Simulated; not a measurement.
# Collinear magnetic orders of Mn7BiO12, part 2 of 2

Does Mn7BiO12 prefer parallel or opposed moments?

Plane-wave spin-polarised DFT; first run at PBEsol with U = 4 eV on Mn d; each input names its own settings.

So far, largest site moment (μB): step 2 (run 1 (ferro +++++++)) 3.56.

### Step 3. Order 2, typed as ferri +++−−−−

Level of this step: PBEsol with U = 4 eV on Mn d; plane-wave spin-polarised DFT, collinear, default PAW files, self-consistent single point.

Now an order with opposed moments, at the same cutoff and smearing.

The shells start from the occupation matrices of the lowest run so far, in the hope that the orders share one orbital state.

The input, input.yaml:

```yaml
crystal:
  lattice:
    - [5.371688, -3.761209, 0.0]
    - [5.371688, 3.761209, 0.0]
    - [-5.358591, 0.0, 5.424921]
  atoms:
    - { symbol: Mn, position: [0.994469, 0.994469, 0.489726], spin: 4.5 }
    - { symbol: Mn, position: [0.49966, 0.49966, 0.002565], spin: 4.5 }
    - { symbol: Mn, position: [0.503355, 0.503355, 0.502024], spin: 4.5 }
    - { symbol: Mn, position: [0.485788, 0.001857, 0.999121], spin: -4.5 }
    - { symbol: Mn, position: [0.001857, 0.485788, 0.999121], spin: -4.5 }
    - { symbol: Mn, position: [0.499871, 0.002177, 0.497058], spin: -4.5 }
    - { symbol: Mn, position: [0.002177, 0.499871, 0.497058], spin: -4.5 }
    - { symbol: Bi, position: [0.967362, 0.967362, 0.987698] }
    - { symbol: O, position: [0.165046, 0.165046, 0.850303] }
    - { symbol: O, position: [0.810573, 0.810573, 0.487626] }
    - { symbol: O, position: [0.825759, 0.825759, 0.122192] }
    - { symbol: O, position: [0.173695, 0.173695, 0.480966] }
    - { symbol: O, position: [0.3174, 0.6998, 0.837057] }
    - { symbol: O, position: [0.6998, 0.3174, 0.837057] }
    - { symbol: O, position: [0.524315, 0.86998, 0.687392] }
    - { symbol: O, position: [0.86998, 0.524315, 0.687392] }
    - { symbol: O, position: [0.676959, 0.293334, 0.162012] }
    - { symbol: O, position: [0.293334, 0.676959, 0.162012] }
    - { symbol: O, position: [0.500307, 0.139896, 0.328309] }
    - { symbol: O, position: [0.139896, 0.500307, 0.328309] }
magnetization:
  spin_polarized: true
kpoints:
  mp_grid: { grid: [4, 4, 4] }
hamiltonian:
  xc: pbesol
  hubbard:
    occupation_matrices:
      a0_more:
        matrix:
          - [0.7419, -0.0171, 0.0, 0.1431, 0.0]
          - [-0.0171, 0.9939, 0.0, 0.0084, 0.0]
          - [0.0, 0.0, 0.9937, 0.0, -0.0004]
          - [0.1431, 0.0084, 0.0, 0.8964, 0.0]
          - [0.0, 0.0, -0.0004, 0.0, 0.993]
      a0_less:
        matrix:
          - [0.2028, 0.0114, 0.0, -0.0762, 0.0]
          - [0.0114, 0.0821, 0.0, -0.0004, 0.0]
          - [0.0, 0.0, 0.0415, 0.0, -0.0015]
          - [-0.0762, -0.0004, 0.0, 0.1244, 0.0]
          - [0.0, 0.0, -0.0015, 0.0, 0.0435]
      a1_more:
        matrix:
          - [0.9917, 0.0043, 0.0, -0.002, 0.0]
          - [0.0043, 0.9859, 0.0, 0.0057, 0.0]
          - [0.0, 0.0, 0.8453, 0.0, -0.1746]
          - [-0.002, 0.0057, 0.0, 0.9904, 0.0]
          - [0.0, 0.0, -0.1746, 0.0, 0.7858]
      a1_less:
        matrix:
          - [0.0597, -0.0045, 0.0, 0.0195, 0.0]
          - [-0.0045, 0.0737, 0.0, 0.0039, 0.0]
          - [0.0, 0.0, 0.1377, 0.0, 0.1082]
          - [0.0195, 0.0039, 0.0, 0.0753, 0.0]
          - [0.0, 0.0, 0.1082, 0.0, 0.1719]
      a2_more:
        matrix:
          - [0.9919, -0.0031, 0.0, 0.0002, 0.0]
          - [-0.0031, 0.9821, 0.0, -0.0041, 0.0]
          - [0.0, 0.0, 0.8406, 0.0, 0.1742]
          - [0.0002, -0.0041, 0.0, 0.9929, 0.0]
          - [0.0, 0.0, 0.1742, 0.0, 0.7956]
      a2_less:
        matrix:
          - [0.0535, 0.0001, 0.0, 0.0142, 0.0]
          - [0.0001, 0.0838, 0.0, -0.0083, 0.0]
          - [0.0, 0.0, 0.1423, 0.0, -0.1078]
          - [0.0142, -0.0083, 0.0, 0.0704, 0.0]
          - [0.0, 0.0, -0.1078, 0.0, 0.1661]
      a3_more:
        matrix:
          - [0.9643, -0.0446, 0.0148, 0.0053, 0.02]
          - [-0.0446, 0.8745, -0.0236, 0.0973, 0.0608]
          - [0.0148, -0.0236, 0.9322, 0.0888, 0.0251]
          - [0.0053, 0.0973, 0.0888, 0.8298, -0.0667]
          - [0.02, 0.0608, 0.0251, -0.0667, 0.9602]
      a3_less:
        matrix:
          - [0.0901, 0.0353, -0.0255, 0.0081, -0.0099]
          - [0.0353, 0.1477, -0.0001, -0.0399, -0.0352]
          - [-0.0255, -0.0001, 0.0975, -0.0541, -0.0136]
          - [0.0081, -0.0399, -0.0541, 0.1563, 0.0212]
          - [-0.0099, -0.0352, -0.0136, 0.0212, 0.087]
      a4_more:
        matrix:
          - [0.9643, -0.0446, -0.0148, 0.0053, -0.02]
          - [-0.0446, 0.8745, 0.0236, 0.0973, -0.0608]
          - [-0.0148, 0.0236, 0.9322, -0.0888, 0.0251]
          - [0.0053, 0.0973, -0.0888, 0.8298, 0.0667]
          - [-0.02, -0.0608, 0.0251, 0.0667, 0.9602]
      a4_less:
        matrix:
          - [0.0901, 0.0353, 0.0255, 0.0081, 0.0099]
          - [0.0353, 0.1477, 0.0001, -0.0399, 0.0352]
          - [0.0255, 0.0001, 0.0975, 0.0541, -0.0136]
          - [0.0081, -0.0399, 0.0541, 0.1563, -0.0212]
          - [0.0099, 0.0352, -0.0136, -0.0212, 0.087]
      a5_more:
        matrix:
          - [0.9524, 0.0203, 0.0123, -0.0302, -0.0293]
          - [0.0203, 0.8854, -0.0423, -0.0877, -0.0696]
          - [0.0123, -0.0423, 0.9796, -0.0311, -0.0242]
          - [-0.0302, -0.0877, -0.0311, 0.8653, -0.1107]
          - [-0.0293, -0.0696, -0.0242, -0.1107, 0.8951]
      a5_less:
        matrix:
          - [0.0999, -0.0315, -0.01, 0.027, 0.0277]
          - [-0.0315, 0.1401, 0.03, 0.0373, 0.0248]
          - [-0.01, 0.03, 0.0745, 0.0041, 0.0123]
          - [0.027, 0.0373, 0.0041, 0.1357, 0.0567]
          - [0.0277, 0.0248, 0.0123, 0.0567, 0.1078]
      a6_more:
        matrix:
          - [0.9524, 0.0203, -0.0123, -0.0302, 0.0293]
          - [0.0203, 0.8854, 0.0423, -0.0877, 0.0696]
          - [-0.0123, 0.0423, 0.9796, 0.0311, -0.0242]
          - [-0.0302, -0.0877, 0.0311, 0.8653, 0.1107]
          - [0.0293, 0.0696, -0.0242, 0.1107, 0.8951]
      a6_less:
        matrix:
          - [0.0999, -0.0315, 0.01, 0.027, -0.0277]
          - [-0.0315, 0.1401, -0.03, 0.0373, -0.0248]
          - [0.01, -0.03, 0.0745, -0.0041, 0.0123]
          - [0.027, 0.0373, -0.0041, 0.1357, -0.0567]
          - [-0.0277, -0.0248, 0.0123, -0.0567, 0.1078]
    sites:
      - { site: 0, l: d, u_eff: 4.0, starting_ns: [{ spin: up, occupation_matrix: a0_more }, { spin: down, occupation_matrix: a0_less }] }
      - { site: 1, l: d, u_eff: 4.0, starting_ns: [{ spin: up, occupation_matrix: a1_more }, { spin: down, occupation_matrix: a1_less }] }
      - { site: 2, l: d, u_eff: 4.0, starting_ns: [{ spin: up, occupation_matrix: a2_more }, { spin: down, occupation_matrix: a2_less }] }
      - { site: 3, l: d, u_eff: 4.0, starting_ns: [{ spin: up, occupation_matrix: a3_less }, { spin: down, occupation_matrix: a3_more }] }
      - { site: 4, l: d, u_eff: 4.0, starting_ns: [{ spin: up, occupation_matrix: a4_less }, { spin: down, occupation_matrix: a4_more }] }
      - { site: 5, l: d, u_eff: 4.0, starting_ns: [{ spin: up, occupation_matrix: a5_less }, { spin: down, occupation_matrix: a5_more }] }
      - { site: 6, l: d, u_eff: 4.0, starting_ns: [{ spin: up, occupation_matrix: a6_less }, { spin: down, occupation_matrix: a6_more }] }
    projectors: ortho-atomic
scf:
  occupations: { method: fermi_dirac, width: 0.05 }
  lower_state_search: "off"
checkpoint:
  write: ground.run
  compress: false
  write_wavefunctions: false
  write_every: 100000
```

Command:

```sh
$ dft run input.yaml --threads 16 --pin off --max-ram 30720MiB --backend cpu --events-out ev --progress --plain --runs-dir out
```

Numbers of over 12 decimals in the logs are rounded to 6 here.

Log:

```text
[...]
Crystal: 20 atoms, lattice volume = 219.211 Å³
Basis set: ecut = 420 eV, 4247 PW (Γ)
Bands: 135, of which v1, the nominal top of the filled ones, is band 96 counted from 1 (95 counted from 0)
Symmetry: 2 space group operations
[...]
k-points: 24 of 64 (time reversal used)
[...]
Starting moments: Σ|m| = 31.5 μB on 7 of 20 sites
[...]
SCF iter   1: F=—  HF=-46048.079667 eV  |F-HF|=—  |Δ(HF+E_count)|=         —  Δρ=9.60e-2 (↑9.44e-2 ↓9.60e-2)  dr2=7.13e1  dr2_m=1.26e0  M=-3.751 μB ∫|m|=28.596 μB  β_m=0.30  ethr=3.10e-3  ⟨swp⟩=5.0  Hψ=21124  notcnv=0  defer=356
[...]
SCF iter  18: F=-46041.274479 eV  HF=-46041.274479 eV  |F-HF|=1.26e-8  |Δ(HF+E_count)|=   3.16e-8  Δρ=2.07e-6 (↑2.07e-6 ↓1.63e-6)  dr2=2.00e-8  dr2_m=2.15e-9  M=-4.000 μB ∫|m|=29.572 μB  ethr=5.21e-11  ⟨swp⟩=2.5  Hψ=12530  notcnv=0
SCF 1 converged in 18 iterations: F = -46041.274479 eV  dr2 = 2.00e-8
[...]
SCF converged after 18 iterations
Magnetization: -4.0000 μB (94.0000 up, 98.0000 down)
Absolute magnetization: 29.6458 μB (∫|ρ↑−ρ↓|, with the PAW one-centre terms)
[...]
Per-site moments (μB) at R_I (Å): [(3.409723, 0.807938), (3.395499, 0.808436), (3.384604, 0.804420), (-3.438827, 0.801657), (-3.438827, 0.801657), (-3.476703, 0.805721), (-3.476703, 0.805721), (0.011193, 0.972562), (0.00624756, 0.807938), (0.016989, 0.810333), (0.00755881, 0.825004), (0.00538253, 0.813865), (-0.00725003, 0.801657), (-0.00725003, 0.801657), (-0.00511909, 0.813239), (-0.00511909, 0.813239), (0.000652546, 0.809480), (0.000652546, 0.809480), (0.00961008, 0.804420), (0.00961008, 0.804420)]
Free energy (F): -46041.274479 eV
[...]
Internal energy: -46041.251592 eV  (E = F + TS)
E sigma→0 (E₀):  -46041.263035 eV
Entropy (-TS):   -0.022887 eV (-1.144 meV/atom)
Fermi energy:    11.106759 eV
[...]
--- Specified on-site occupations, and those of the state reported ---
  electrons in the specified blocks: 35.9006 specified, 35.9007 found
  site 0 (l=d) ↑: largest change of an orbital's occupation 0.0965; electrons 4.6189 specified, 4.5303 found; spectral distance 0.0966
[...]
site 4 (l=d) ↓: largest change of an orbital's occupation 0.0526; electrons 4.5610 specified, 4.5421 found; spectral distance 0.0591
[...]
and 6 further, of a largest change up to 0.0470
Occupation matrices written to <dir>
```

It took 19 s on 16 threads of Arm Neoverse V2, shared host; peak memory 3 GiB; 4.7 min of CPU time.

Site moment by atom:

```tsv
atom	site moment (μB)
Mn1	3.41
Mn2	3.40
Mn3	3.38
Mn4	-3.44
Mn5	-3.44
Mn6	-3.48
Mn7	-3.48
Bi8	0.01
O9	0.01
O10	0.02
O11	0.01
O12	0.01
O13	-0.01
O14	-0.01
O15	-0.01
O16	-0.01
O17	0.00
O18	0.00
O19	0.01
O20	0.01
```

The run ends ferrimagnetic, with moments up to 3.48 μB, 32.3 meV an atom above the first run in free energy.

### Step 4. Run 3 (ferri ++++−−−)

A self-consistent run from these starting moments shows which magnetic state they lead to.

To compare like with like, the orbital state of the lowest run so far is carried over.

input.yaml: that of step 3 with these lines changed.

```diff
@@ -9,3 +9,3 @@
     - { symbol: Mn, position: [0.503355, 0.503355, 0.502024], spin: 4.5 }
-    - { symbol: Mn, position: [0.485788, 0.001857, 0.999121], spin: -4.5 }
+    - { symbol: Mn, position: [0.485788, 0.001857, 0.999121], spin: 4.5 }
     - { symbol: Mn, position: [0.001857, 0.485788, 0.999121], spin: -4.5 }
@@ -136,3 +136,3 @@
       - { site: 2, l: d, u_eff: 4.0, starting_ns: [{ spin: up, occupation_matrix: a2_more }, { spin: down, occupation_matrix: a2_less }] }
-      - { site: 3, l: d, u_eff: 4.0, starting_ns: [{ spin: up, occupation_matrix: a3_less }, { spin: down, occupation_matrix: a3_more }] }
+      - { site: 3, l: d, u_eff: 4.0, starting_ns: [{ spin: up, occupation_matrix: a3_more }, { spin: down, occupation_matrix: a3_less }] }
       - { site: 4, l: d, u_eff: 4.0, starting_ns: [{ spin: up, occupation_matrix: a4_less }, { spin: down, occupation_matrix: a4_more }] }
```

Log:

```text
[...]
Crystal: 20 atoms, lattice volume = 219.211 Å³
Basis set: ecut = 420 eV, 4247 PW (Γ)
Bands: 135, of which v1, the nominal top of the filled ones, is band 96 counted from 1 (95 counted from 0)
Symmetry: 1 space group operations
[...]
k-points: 36 of 64 (time reversal used)
[...]
Starting moments: Σ|m| = 31.5 μB on 7 of 20 sites
[...]
Free energy (F): -46041.131896 eV
[...]
Internal energy: -46041.129307 eV  (E = F + TS)
E sigma→0 (E₀):  -46041.130602 eV
Entropy (-TS):   -0.002589 eV (-0.129 meV/atom)
Fermi energy:    11.026314 eV
[...]
--- Specified on-site occupations, and those of the state reported ---
  electrons in the specified blocks: 35.9006 specified, 35.8763 found
[...]
and 6 further, of a largest change up to 0.0422
Occupation matrices written to <dir>
[key lines of the parts left out:]
SCF converged after 18 iterations
Magnetization: 3.9994 μB (97.9997 up, 94.0003 down)
```

Elapsed: 29 s, on 16 threads; peak memory 3.5 GiB; 7.3 min of CPU time.

Site moment by atom:

```tsv
atom	site moment (μB)
Mn1	3.45
Mn2	3.43
Mn3	3.42
Mn4	3.35
Mn5	-3.40
Mn6	-3.37
Mn7	-3.47
Bi8	0.01
O9	-0.04
O10	0.00
O11	-0.03
O12	-0.01
O13	-0.10
O14	-0.02
O15	0.02
O16	-0.02
O17	-0.10
O18	-0.01
O19	0.03
O20	0.00
```

The run ends ferrimagnetic, with moments up to 3.47 μB, 39.4 meV an atom above the first run in free energy.

### Step 5. Run 4 (ferri +−+−−−−)

To compare like with like, the orbital state of the lowest run so far is carried over.

input.yaml: that of step 4 with these lines changed.

```diff
@@ -7,5 +7,5 @@
     - { symbol: Mn, position: [0.994469, 0.994469, 0.489726], spin: 4.5 }
-    - { symbol: Mn, position: [0.49966, 0.49966, 0.002565], spin: 4.5 }
+    - { symbol: Mn, position: [0.49966, 0.49966, 0.002565], spin: -4.5 }
     - { symbol: Mn, position: [0.503355, 0.503355, 0.502024], spin: 4.5 }
-    - { symbol: Mn, position: [0.485788, 0.001857, 0.999121], spin: 4.5 }
+    - { symbol: Mn, position: [0.485788, 0.001857, 0.999121], spin: -4.5 }
     - { symbol: Mn, position: [0.001857, 0.485788, 0.999121], spin: -4.5 }
@@ -134,5 +134,5 @@
       - { site: 0, l: d, u_eff: 4.0, starting_ns: [{ spin: up, occupation_matrix: a0_more }, { spin: down, occupation_matrix: a0_less }] }
-      - { site: 1, l: d, u_eff: 4.0, starting_ns: [{ spin: up, occupation_matrix: a1_more }, { spin: down, occupation_matrix: a1_less }] }
+      - { site: 1, l: d, u_eff: 4.0, starting_ns: [{ spin: up, occupation_matrix: a1_less }, { spin: down, occupation_matrix: a1_more }] }
       - { site: 2, l: d, u_eff: 4.0, starting_ns: [{ spin: up, occupation_matrix: a2_more }, { spin: down, occupation_matrix: a2_less }] }
-      - { site: 3, l: d, u_eff: 4.0, starting_ns: [{ spin: up, occupation_matrix: a3_more }, { spin: down, occupation_matrix: a3_less }] }
+      - { site: 3, l: d, u_eff: 4.0, starting_ns: [{ spin: up, occupation_matrix: a3_less }, { spin: down, occupation_matrix: a3_more }] }
       - { site: 4, l: d, u_eff: 4.0, starting_ns: [{ spin: up, occupation_matrix: a4_less }, { spin: down, occupation_matrix: a4_more }] }
```

Log:

```text
[...]
Crystal: 20 atoms, lattice volume = 219.211 Å³
Basis set: ecut = 420 eV, 4247 PW (Γ)
Bands: 135, of which v1, the nominal top of the filled ones, is band 96 counted from 1 (95 counted from 0)
Symmetry: 2 space group operations
[...]
k-points: 24 of 64 (time reversal used)
[...]
Starting moments: Σ|m| = 31.5 μB on 7 of 20 sites
[...]
Free energy (F): -46041.496949 eV
[...]
Internal energy: -46041.471879 eV  (E = F + TS)
E sigma→0 (E₀):  -46041.484414 eV
Entropy (-TS):   -0.025070 eV (-1.254 meV/atom)
Fermi energy:    11.099609 eV
[...]
--- Specified on-site occupations, and those of the state reported ---
  electrons in the specified blocks: 35.9006 specified, 35.9086 found
[...]
and 6 further, of a largest change up to 0.0113
Occupation matrices written to <dir>
[key lines of the parts left out:]
SCF converged after 19 iterations
Magnetization: -12.0000 μB (90.0000 up, 102.0000 down)
```

Wall time 22 s (16 threads); peak memory 3 GiB; 5.4 min of CPU time.

The run ends ferrimagnetic, with moments up to 3.52 μB, 21.1 meV an atom above the first run in free energy.

### Step 6. Run 5 (ferri +−++++−)

The shells start from the occupation matrices of the lowest run so far, in the hope that the orders share one orbital state.

input.yaml: that of step 5 with these lines changed.

```diff
@@ -9,5 +9,5 @@
     - { symbol: Mn, position: [0.503355, 0.503355, 0.502024], spin: 4.5 }
-    - { symbol: Mn, position: [0.485788, 0.001857, 0.999121], spin: -4.5 }
-    - { symbol: Mn, position: [0.001857, 0.485788, 0.999121], spin: -4.5 }
-    - { symbol: Mn, position: [0.499871, 0.002177, 0.497058], spin: -4.5 }
+    - { symbol: Mn, position: [0.485788, 0.001857, 0.999121], spin: 4.5 }
+    - { symbol: Mn, position: [0.001857, 0.485788, 0.999121], spin: 4.5 }
+    - { symbol: Mn, position: [0.499871, 0.002177, 0.497058], spin: 4.5 }
     - { symbol: Mn, position: [0.002177, 0.499871, 0.497058], spin: -4.5 }
@@ -136,5 +136,5 @@
       - { site: 2, l: d, u_eff: 4.0, starting_ns: [{ spin: up, occupation_matrix: a2_more }, { spin: down, occupation_matrix: a2_less }] }
-      - { site: 3, l: d, u_eff: 4.0, starting_ns: [{ spin: up, occupation_matrix: a3_less }, { spin: down, occupation_matrix: a3_more }] }
-      - { site: 4, l: d, u_eff: 4.0, starting_ns: [{ spin: up, occupation_matrix: a4_less }, { spin: down, occupation_matrix: a4_more }] }
-      - { site: 5, l: d, u_eff: 4.0, starting_ns: [{ spin: up, occupation_matrix: a5_less }, { spin: down, occupation_matrix: a5_more }] }
+      - { site: 3, l: d, u_eff: 4.0, starting_ns: [{ spin: up, occupation_matrix: a3_more }, { spin: down, occupation_matrix: a3_less }] }
+      - { site: 4, l: d, u_eff: 4.0, starting_ns: [{ spin: up, occupation_matrix: a4_more }, { spin: down, occupation_matrix: a4_less }] }
+      - { site: 5, l: d, u_eff: 4.0, starting_ns: [{ spin: up, occupation_matrix: a5_more }, { spin: down, occupation_matrix: a5_less }] }
       - { site: 6, l: d, u_eff: 4.0, starting_ns: [{ spin: up, occupation_matrix: a6_less }, { spin: down, occupation_matrix: a6_more }] }
```

Log:

```text
[...]
Crystal: 20 atoms, lattice volume = 219.211 Å³
Basis set: ecut = 420 eV, 4247 PW (Γ)
Bands: 135, of which v1, the nominal top of the filled ones, is band 96 counted from 1 (95 counted from 0)
Symmetry: 1 space group operations
[...]
k-points: 36 of 64 (time reversal used)
[...]
Starting moments: Σ|m| = 31.5 μB on 7 of 20 sites
[...]
Free energy (F): -46041.324986 eV
[...]
Internal energy: -46041.313912 eV  (E = F + TS)
E sigma→0 (E₀):  -46041.319449 eV
Entropy (-TS):   -0.011075 eV (-0.554 meV/atom)
Fermi energy:    11.075854 eV
[...]
--- Specified on-site occupations, and those of the state reported ---
  electrons in the specified blocks: 35.9006 specified, 35.8872 found
[...]
and 6 further, of a largest change up to 0.0318
Occupation matrices written to <dir>
[key lines of the parts left out:]
SCF converged after 18 iterations
Magnetization: 12.0001 μB (102.0001 up, 89.9999 down)
```

Elapsed: 30 s, on 16 threads; peak memory 3.5 GiB; 7.6 min of CPU time.

The run ends ferrimagnetic, with moments up to 3.51 μB, 29.7 meV an atom above the first run in free energy.

### Step 7. Energies of the orders

Lowest of the starts tried; no proof of the ground state. Ranking, by row:

```tsv
typed order	final state	order kept	energy over the lowest (meV an atom)	energy (meV a magnetic atom)	largest moment (μB)	net moment (μB a cell)	atoms
ferro +++++++	ferromagnetic	yes	0	0	3.558	28	20
ferri +-+----	ferrimagnetic	yes	21.13	60.38	3.517	-12	20
ferri +-++++-	ferrimagnetic	yes	29.73	84.95	3.513	12	20
ferri +++----	ferrimagnetic	yes	32.26	92.17	3.477	-4	20
ferri ++++---	ferrimagnetic	yes	39.39	112.5	3.471	3.999	20
```

### Step 8. Against a Heisenberg model

Couplings from a run on the lowest state (constrained moments), for some of the shells:

```tsv
pair	distance (Å)	mean J (meV)	range within the shell (meV)
Mn–Mn	3.26	5.57	0
Mn–Mn	3.27	7.80	0.70
Mn–Mn	3.28	5.57	4.0
Mn–Mn	3.29	5.44	1.1
Mn–Mn	3.31	7.99	0
Mn–Mn	3.32	4.28	1.2
Mn–Mn	3.64	11.0	0
Mn–Mn	3.74	11.8	2.4
Mn–Mn	3.76	5.02	12
Mn–Mn	3.78	2.77	11
Mn–Mn	3.84	-1.38	0
Mn–Mn	3.86	-1.42	0
Mn–Mn	3.88	12.2	1.5
```

With E = −Σ J e·e over ordered pairs, summed pair by pair out to 7.64 Å, the orders cost (meV a magnetic atom):

```tsv
typed order	self-consistent	from the couplings
ferro +++++++	0.0	0.0
ferri +-+----	60.4	56.1
ferri +-++++-	84.9	77.3
ferri +++----	92.2	86.7
ferri ++++---	112.5	106.8
```

### Step 9. Summary of results

- lowest state found: ferromagnetic (typed ferro +++++++)
- largest site moment in that state: 3.56 μB
- net moment a cell in that state: 28 μB
- next state: ferrimagnetic, 60.4 meV a magnetic atom higher

In words: Of the runs that finished, the ferromagnetic state from the start «ferro +++++++» lies lowest, with moments up to 3.56 μB, 60 meV a magnetic atom below the next, a ferrimagnetic state. The moments on Mn change by no more than 5 % between the orders, so they keep their size. The couplings rank the orders as the self-consistent runs do; the largest miss is 7.69 meV, on an order at 84.9 meV.

**Limits.** Only free energies at a smearing of 0.05 eV are compared; with states at the Fermi level the differences shift at zero width. Only the starts of this study were tried, which is no proof of the ground state: further patterns and wavevectors are not in the ranking. The cell is a computed entry of a database, at its computed volume; whether it is the phase that this substance takes at low temperature was not checked, so the results belong to this structure alone. This state has no gap, for one spin at least. Whether the real crystal is a metal was not checked: correlation or a distortion that this level or cell lacks can open a gap in such compounds, and a U can create order in a metal.

[Logs and program files are shortened in this print: banners, set-up blocks, solver, clock and traceback lines can be left out without a mark of their own.]

[Logs are printed without paths, hosts, clocks, repeated set-up lines and the standing remarks that a program may print on its own settings, such as how far it seeks lower states.]

[Hosts, paths, dates, database ids (printed as entryN), source tags and the programs' standing remarks are cut or masked in the printed files.]

[Where a cell is said to come from a database of computed structures, the database is the Materials Project.]
